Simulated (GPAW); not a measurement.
# Optical response of CaF2 (Fluorite)

Aim: the dielectric function of CaF2 (Fluorite), and the optical constants that follow from it.

Main program and level: GPAW 26.7.0; DFT, LDA, plane-wave PAW (GPAW data sets), scalar-relativistic, RPA, optical limit.

## (1) The starting structure

The structure is cubic, space group Fm-3m (No. 225). The conventional cell has a = 5.462 Å, b = 5.462 Å, c = 5.462 Å, α = 90.00°, β = 90.00°, γ = 90.00°. Nearest to Ca lie 8 F at 2.37 Å. Nearest to F lie 4 Ca at 2.37 Å. Farther neighbours and most contacts between anions are not listed.

Structure file:

```xyz
3
Lattice="0.0000 2.7310 2.7310 2.7310 0.0000 2.7310 2.7310 2.7310 0.0000" Properties=species:S:1:pos:R:3 pbc="T T T"
Ca    0.0000    0.0000    0.0000
F     4.0965    4.0965    4.0965
F     1.3655    1.3655    1.3655
```

## (2) Bands for the response

At the fixed density, many empty bands are solved on the mesh of the response, since the spectrum sums over them.

This step: DFT, LDA, plane-wave PAW (GPAW data sets), scalar-relativistic, bands at fixed density (GPAW 26.7.0).

nscf.py reads:

```python
from ase.dft.bandgap import bandgap
from gpaw import GPAW, FermiDirac

calc = GPAW('gs.gpw').fixed_density(kpts={'size': (10, 10, 10), 'gamma': True}, nbands=50, convergence={'bands': 44},
                                    occupations=FermiDirac(0.001), txt='nscf.txt')
print('gap (eV)', bandgap(calc, output=None)[0])
print('direct gap (eV)', bandgap(calc, direct=True, output=None)[0])
print('top band over the Fermi level (eV)', min(calc.get_eigenvalues(kpt=k)[43] for k in range(len(calc.get_ibz_k_points()))) - calc.get_fermi_level())
calc.write('full.gpw', mode='all')
```

Command:

```
> OMP_NUM_THREADS=1 python nscf.py
```

Numbers of over 12 decimals in the logs are rounded to 6 here.

The log of the run:

```text
Diagonalizing LCAO Hamiltonian
Converting LCAO to pw mode
convergence criteria:
- Maximum integral of absolute [eigenst]ate change: 4e-08 eV^2 / valence electron
maximum number of iterations: 150

SCF iterations
|iter     |      energy | eigst |  dens |
|iter:   1||             | +3.68 |       |
|iter:   2||             | +2.32 |       |
|iter:   3||             | +1.27 |       |
|iter:   4||             | -0.16 |       |
|iter:   5||             | -1.33 |       |
|iter:   6||             | -2.59 |       |
|iter:   7||             | -3.54 |       |
|iter:   8||             | -4.78 |       |
|iter:   9||             | -5.74 |       |
|iter:  10||             | -6.84 |       |
|iter:  11||             | -7.52c|       |
SCF steps: 11
  __  _  _
 | _ |_)|_||  |
 |__||  | ||/\| - 26.7.0

Versions:
  Python: 3.12.14
  ASE:    3.29.0
  Numpy:  2.5.5
  Scipy:  1.18.1
  Libxc:  7.0.0

Input parameters:
  mode=PW(ecut=500.0),
  convergence={'bands': 44},
  gpts=array([20, 20, 20]),
  kpts=MonkhorstPack(size=(10, 10, 10), gamma=True),
  maxiter=150,
  nbands=50,
  occupations=Occupations(name='fermi-dirac', width=0.001, fixmagmom=False),
  parallel={},
  xc=XC(name='LDA')

--- standard output ---
gap (eV) 6.903771
direct gap (eV) 7.152018
top band over the Fermi level (eV) 41.157246
```

Wall time 43 s (1 thread of Arm Neoverse V1, shared host); peak memory 0.18 GiB.

Numbers from this step:

* gap on the k-mesh: 6.904 eV
* direct gap on the mesh: 7.152 eV

## (3) Dielectric function, RPA

Transitions between filled and empty bands, summed over the zone, give the optical response, so mesh, band count and broadening shape it.

The induced potential is part of this response.

This step: DFT, LDA, plane-wave PAW (GPAW data sets), scalar-relativistic, RPA, optical limit (GPAW 26.7.0).

df.py reads:

```python
from gpaw.response.df import DielectricFunction

df = DielectricFunction('full.gpw', frequencies={'type': 'nonlinear', 'domega0': 0.03, 'omega2': 8},
                        ecut=50,
                        eta=0.15,
                        nbands=44,
                        txt='df.txt')
for direction in ['x']:
    df.get_dielectric_function(xc='RPA', direction=direction, filename=f'df_{direction}.csv')
```

Command:

```
> OMP_NUM_THREADS=1 python df.py
```

The log of the run:

```text
Using integrator: PointIntegrator
NonLinearFrequencyDescriptor(from 0.000 to 82.780 eV, 523 points)
Nonperiodic BCs:  [False False False]
Using integrator: PointIntegrator
NonLinearFrequencyDescriptor(from 0.000 to 82.780 eV, 523 points)
Nonperiodic BCs:  [False False False]

Calculating chi0 body with:
    Ground state adapter containing:
    Number of spins: 1
    Number of kpoints: 1000
    Number of irreducible kpoints: 47
    Number of completely occupied states: 12
    Number of partially occupied states: 12

    Linear response parametrization:
    q_c: [0.0, 0.0, 0.0]
    Number of frequency points: 523
    Planewave cutoff: 50.0
    Number of bands: 44
    Number of planewaves: 27
    Broadening (eta): 0.15

Integrating chi0 body.

Symmetries of q_c:
    Direct symmetries (Uq -> q): 48
    Indirect symmetries (TUq -> q): 0
In total 48 allowed symmetries.

47 groups of equivalent kpoints. 95.3% reduction.

Integral kind: spectral function

Calculating chi0 optical extensions with:
    Ground state adapter containing:
    Number of spins: 1
    Number of kpoints: 1000
    Number of irreducible kpoints: 47
    Number of completely occupied states: 12
    Number of partially occupied states: 12

    Linear response parametrization:
    Number of frequency points: 523
    Planewave cutoff: 50.0
    Number of bands: 44
    Number of planewaves: 27
    Broadening (eta): 0.15
Integrating chi0 head and wings.

Symmetries of q_c:
    Direct symmetries (Uq -> q): 48
    Indirect symmetries (TUq -> q): 0
In total 48 allowed symmetries.

47 groups of equivalent kpoints. 95.3% reduction.

Integral kind: spectral function wings
```

The job ended after 8.2 s (1 thread; peak memory 0.21 GiB).

Numbers from this step:

| Item | Value |
| --- | --- |
| electronic dielectric constant ε∞, mean over x, y and z (by symmetry where fewer were run) | 2.260 |
| main peak of Im epsilon, first axis | 10.10 eV |

Values under the direct gap are tails of Lorentzian lines. Im ε, E ∥ x against photon energy; read off at these points:

| photon energy (eV) | Im ε, E ∥ x |
| --- | --- |
| 0.00 | 0 |
| 0.50 | 0.00120 |
| 1.00 | 0.00244 |
| 1.50 | 0.00375 |
| 2.00 | 0.00517 |
| 2.50 | 0.00675 |
| 3.00 | 0.00857 |
| 3.50 | 0.0107 |
| 4.00 | 0.0133 |
| 4.50 | 0.0166 |
| 5.00 | 0.0210 |
| 5.50 | 0.0271 |
| 6.00 | 0.0365 |
| 6.50 | 0.0537 |
| 7.00 | 0.112 |
| 7.50 | 0.443 |
| 8.00 | 0.617 |
| 8.50 | 0.695 |
| 9.00 | 0.911 |
| 9.50 | 2.58 |
| 10.00 | 4.21 |
| 10.10 | 4.41 |
| 10.50 | 4.35 |
| 11.00 | 2.98 |
| 11.50 | 2.52 |
| 12.00 | 2.06 |
| 12.50 | 1.45 |
| 13.00 | 0.813 |
| 13.50 | 0.396 |

Table of Re ε, E ∥ x by photon energy:

photon energy (eV), Re ε, E ∥ x and a bar from the least value:
```
      0.0       2.26 ###############
      0.5       2.26 ###############
      1.0       2.27 ###############
      1.5       2.28 ###############
      2.0       2.29 ###############
      2.5       2.31 ###############
      3.0       2.34 ###############
      3.5       2.37 ################
      4.0       2.41 ################
      4.5       2.46 ################
      5.0       2.52 ################
      5.5       2.60 #################
      6.0       2.71 ##################
      6.5       2.85 ##################
      7.0       3.08 ####################
      7.5       3.26 #####################
      8.0       3.48 ######################
      8.5       3.61 #######################
      9.0       4.02 #########################
      9.5       4.80 ##############################
     10.0       3.63 #######################
     10.5       1.61 ###########
     11.0       0.47 ####
     11.5       0.38 ####
     12.0       0.20 ###
     12.5      -0.25 
     13.0       0.09 ##
     13.5       0.53 #####
```

The reflectivity at normal incidence, E ∥ x has structure finer than the step of the table below, so its rows give means over 0.25 eV, whole bins alone (the curve runs from 0 to 14.0 eV). Peaks (eV: height): 10.663: 24.6, 12.504: 22.6.

Table of reflectivity at normal incidence, E ∥ x by photon energy; means over each step:

| photon energy (eV) | reflectivity at normal incidence, E ∥ x (%) |
| --- | --- |
| 0.25 | 4.05 |
| 0.50 | 4.05 |
| 0.75 | 4.06 |
| 1.00 | 4.08 |
| 1.25 | 4.10 |
| 1.50 | 4.12 |
| 1.75 | 4.15 |
| 2.00 | 4.19 |
| 2.25 | 4.23 |
| 2.50 | 4.27 |
| 2.75 | 4.32 |
| 3.00 | 4.38 |
| 3.25 | 4.44 |
| 3.50 | 4.52 |
| 3.75 | 4.60 |
| 4.00 | 4.69 |
| 4.25 | 4.79 |
| 4.50 | 4.90 |
| 4.75 | 5.03 |
| 5.00 | 5.17 |
| 5.25 | 5.33 |
| 5.50 | 5.51 |
| 5.75 | 5.71 |
| 6.00 | 5.95 |
| 6.25 | 6.23 |
| 6.50 | 6.57 |
| 6.75 | 6.99 |
| 7.00 | 7.55 |
| 7.25 | 8.20 |
| 7.50 | 8.47 |
| 7.75 | 8.74 |
| 8.00 | 9.41 |
| 8.25 | 9.34 |
| 8.50 | 10.1 |
| 8.75 | 11.0 |
| 9.00 | 12.0 |
| 9.25 | 14.6 |
| 9.50 | 17.3 |
| 9.75 | 18.6 |
| 10.00 | 20.8 |
| 10.25 | 21.6 |
| 10.50 | 23.1 |
| 10.75 | 23.6 |
| 11.00 | 20.7 |
| 11.25 | 19.1 |
| 11.50 | 18.9 |
| 11.75 | 18.8 |
| 12.00 | 18.3 |
| 12.25 | 20.3 |
| 12.50 | 22.2 |
| 12.75 | 19.7 |
| 13.00 | 15.2 |
| 13.25 | 10.9 |
| 13.50 | 4.07 |
| 13.75 | 1.99 |

Values under the direct gap are tails of Lorentzian lines. Table of Im ε, E ∥ x by photon energy; read off at these points:

| photon energy (eV) | without local fields | with local fields |
| --- | --- | --- |
| 0.00 | 0 | 0 |
| 0.50 | 0.00129 | 0.00120 |
| 1.00 | 0.00261 | 0.00244 |
| 1.50 | 0.00401 | 0.00375 |
| 2.00 | 0.00553 | 0.00517 |
| 2.50 | 0.00722 | 0.00675 |
| 3.00 | 0.00916 | 0.00857 |
| 3.50 | 0.0114 | 0.0107 |
| 4.00 | 0.0142 | 0.0133 |
| 4.50 | 0.0177 | 0.0166 |
| 5.00 | 0.0224 | 0.0210 |
| 5.50 | 0.0288 | 0.0271 |
| 6.00 | 0.0386 | 0.0365 |
| 6.50 | 0.0565 | 0.0537 |
| 7.00 | 0.116 | 0.112 |
| 7.50 | 0.449 | 0.443 |
| 8.00 | 0.630 | 0.617 |
| 8.50 | 0.716 | 0.695 |
| 9.00 | 0.993 | 0.911 |
| 9.50 | 2.96 | 2.58 |
| 10.00 | 4.51 | 4.21 |
| 10.10 | 4.63 | 4.41 |
| 10.50 | 4.40 | 4.35 |
| 11.00 | 3.02 | 2.98 |
| 11.50 | 2.63 | 2.52 |
| 12.00 | 2.17 | 2.06 |
| 12.50 | 1.45 | 1.45 |
| 13.00 | 0.818 | 0.813 |
| 13.50 | 0.403 | 0.396 |

The loss function −Im 1/ε at q → 0, E ∥ x has structure finer than the step of the table below, so its rows give means over 0.5 eV, whole bins alone (the curve runs from 0 to 14.0 eV). Peaks (eV: height): 13.25: 1.70.

Values under the direct gap are tails of Lorentzian lines. The loss function −Im 1/ε at q → 0, E ∥ x by energy loss; means over each step:

energy loss (eV), loss function −Im 1/ε at q → 0, E ∥ x and a bar:
```
      0.5       0.00 
      1.0       0.00 
      1.5       0.00 
      2.0       0.00 
      2.5       0.00 
      3.0       0.00 
      3.5       0.00 
      4.0       0.00 
      4.5       0.00 
      5.0       0.00 
      5.5       0.00 
      6.0       0.01 
      6.5       0.01 
      7.0       0.01 
      7.5       0.03 #
      8.0       0.05 #
      8.5       0.05 #
      9.0       0.06 #
      9.5       0.09 ##
     10.0       0.14 ###
     10.5       0.21 #####
     11.0       0.32 #######
     11.5       0.40 #########
     12.0       0.49 ###########
     12.5       0.71 ################
     13.0       1.30 ##############################
     13.5       1.02 ########################
```

At chosen wavelengths:

| wavelength (nm) | n | k | R (%) | 1/α |
| --- | --- | --- | --- | --- |
| 1550 | 1.51 | 0.001 | 4.1 | 191 µm |
| 1064 | 1.51 | 0.001 | 4.1 | 89 µm |
| 633 | 1.51 | 0.002 | 4.2 | 30 µm |
| 450 | 1.52 | 0.003 | 4.3 | 14 µm |
| 365 | 1.54 | 0.003 | 4.5 | 8.7 µm |
| 248 | 1.59 | 0.007 | 5.2 | 3.0 µm |
| 193 | 1.68 | 0.015 | 6.5 | 1.0 µm |

Below the direct gap, k and the depth come from the tails of the Lorentzian lines, not from transitions.

## (4) Outcome

| Property | Result |
| --- | --- |
| electronic dielectric constant ε∞, mean over x, y and z (by symmetry where fewer were run) (RPA) | 2.26 |
| main peak of Im epsilon, first axis | 10.1 eV |

At this level (LDA, RPA) CaF2 has ε∞ = 2.26 and n = 1.51 at 1550 nm, and Im ε peaks at 10.1 eV. On the mesh the gap is 6.90 eV and the least direct gap 7.15 eV, so on this mesh the band edges lie at different points. Local fields change the static value along x from 2.38 to 2.26 (-5 %). Excitons and phonon-assisted transitions are missing; LDA gaps are as a rule too small, which pulls the onset down and ε∞ up. The sum runs over mesh points, so small or evenly spaced maxima can still be ripples of the mesh. In this version of GPAW the matrix elements of the optical limit are incomplete, which can lower ε − 1 by up to a tenth where first-row anions or d states rule, and shift it by more in d metals.

[Machine, clock and banner lines and Python warnings are left out of the logs.]

[Logs are printed without paths, hosts, clocks, repeated set-up lines and the standing remarks that a program may print on its own settings, such as how far it seeks lower states.]

[Hosts, paths, dates, database ids (printed as entryN), source tags and the programs' standing remarks are cut or masked in the printed files.]
